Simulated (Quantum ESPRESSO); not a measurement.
Records of electronic-structure calculations.

### AgI (Fm-3m): phonons by linear response

It takes space group Fm-3m (No. 225, cubic). Conventional cell: a = 5.905 Å, b = 5.905 Å, c = 5.905 Å, α = 90.00°, β = 90.00°, γ = 90.00°. Ag has 6 I at 2.95 Å nearest. Nearest to I lie 6 Ag at 2.95 Å. Farther neighbours and most contacts between anions are not listed.

```
method                                                                                  : DFT LDA, scalar-relativistic, plane waves, PseudoDojo norm-conserving pseudopotentials
program                                                                                 : Quantum ESPRESSO 7.5
settings of one run                                                                     : cutoff 86 Ry, 8×8×8 k-mesh, fixed occupations, response threshold 1.00e-18, field response on, 2×2×2 q-mesh
notes                                                                                   : The field response is not converged in its k mesh. ε∞, the Born charges and what follows from them are probably not converged in the k mesh. The most unstable solved mode lies at q = (0, 0, -0.5), on the zone boundary, so the distortion that it points to doubles the cell. These are harmonic frequencies at zero temperature: anharmonic shifts and linewidths and thermal expansion are left out. Spin-orbit coupling is left out, which can matter for the heavy elements here. The q mesh stands for a supercell only 8.4 Å across, so branches between the solved wavevectors are rough. The structure comes from a database and need not be the phase that is stable at ambient conditions.
space group after relaxation                                                            : Fm-3m
volume per atom                                                                         : 25.7 Å³
gap on the k-mesh                                                                       : 0.158 eV
highest optical zone-centre mode (no LO-TO term)                                        : 75.2 cm⁻¹
highest mode moved by the LO-TO term (probably not converged in the k mesh)             : 104.4 cm⁻¹
mean high-frequency dielectric constant (probably not converged in the k mesh)          : 8.91
largest Born charge in size (third of the trace) (probably not converged in the k mesh) : 1.70 e
mean static dielectric constant (probably not converged in the k mesh)                  : 17.2
q mesh                                                                                  : 2×2×2
lowest mode on the q mesh (acoustic ones at the zone centre apart)                      : -42.4 cm⁻¹
imaginary modes on the q mesh                                                           : yes
```

AgI (Fm-3m) is unstable: a mode solved on the 2×2×2 mesh is imaginary, 42i cm⁻¹; its spectrum reaches 119 cm⁻¹. At the LDA level the optical modes of AgI (Fm-3m) at the zone centre (no LO-TO term) lie at 75 cm⁻¹.

Measured cost of this study's runs, whether or not they are used above (LDA, AgI, 2 atoms, cutoff 86 Ry), on shared hosts:

| program | run | k-mesh | q-mesh | hardware | runs | wall time |
| --- | --- | --- | --- | --- | --- | --- |
| Quantum ESPRESSO's pw.x | SCF | 6×6×6 | – | 4 MPI ranks of Arm Neoverse V2 | 1 | 5.9 s |
| Quantum ESPRESSO's pw.x | cell relaxation | 8×8×8 | – | 4 MPI ranks of Arm Neoverse V2 | 1 | 68 s |
| Quantum ESPRESSO's pw.x | SCF | 8×8×8 | – | 4 MPI ranks of Arm Neoverse V2 | 1 | 11 s |
| Quantum ESPRESSO's ph.x | phonons by linear response | 8×8×8 | 2×2×2 | 4 MPI ranks of Arm Neoverse V2 | 1 | 17 min |
| Quantum ESPRESSO's q2r.x | real-space force constants | 8×8×8 | 2×2×2 | 1 thread of Arm Neoverse V2 | 1 | 0.45 s |
| Quantum ESPRESSO's matdyn.x | phonon dispersion | 8×8×8 | 2×2×2 | 1 thread of Arm Neoverse V2 | 2 | 0.46 to 0.47 s each |
| Quantum ESPRESSO's matdyn.x | phonon density of states | 8×8×8 | 2×2×2 | 1 thread of Arm Neoverse V2 | 1 | 1.2 s |
| Quantum ESPRESSO's dynmat.x | zone-centre modes, IR and Raman | 8×8×8 | – | 1 thread of Arm Neoverse V2 | 3 | 0.45 s each |
| Quantum ESPRESSO's dynmat.x | zone-centre modes, IR and Raman (altered settings) | 8×8×8 | – | 1 thread of Arm Neoverse V2 | 1 | 0.45 s |

Each time is that of one step. Some steps read the files of earlier runs, which need not all be listed here.

[Host names and launcher messages were left out of these logs when they were recorded.]

[Logs are printed without paths, hosts, clocks, repeated set-up lines and the standing remarks that a program may print on its own settings, such as how far it seeks lower states.]

[Hosts, paths, dates, database ids (printed as entryN), source tags and the programs' standing remarks are cut or masked in the printed files.]
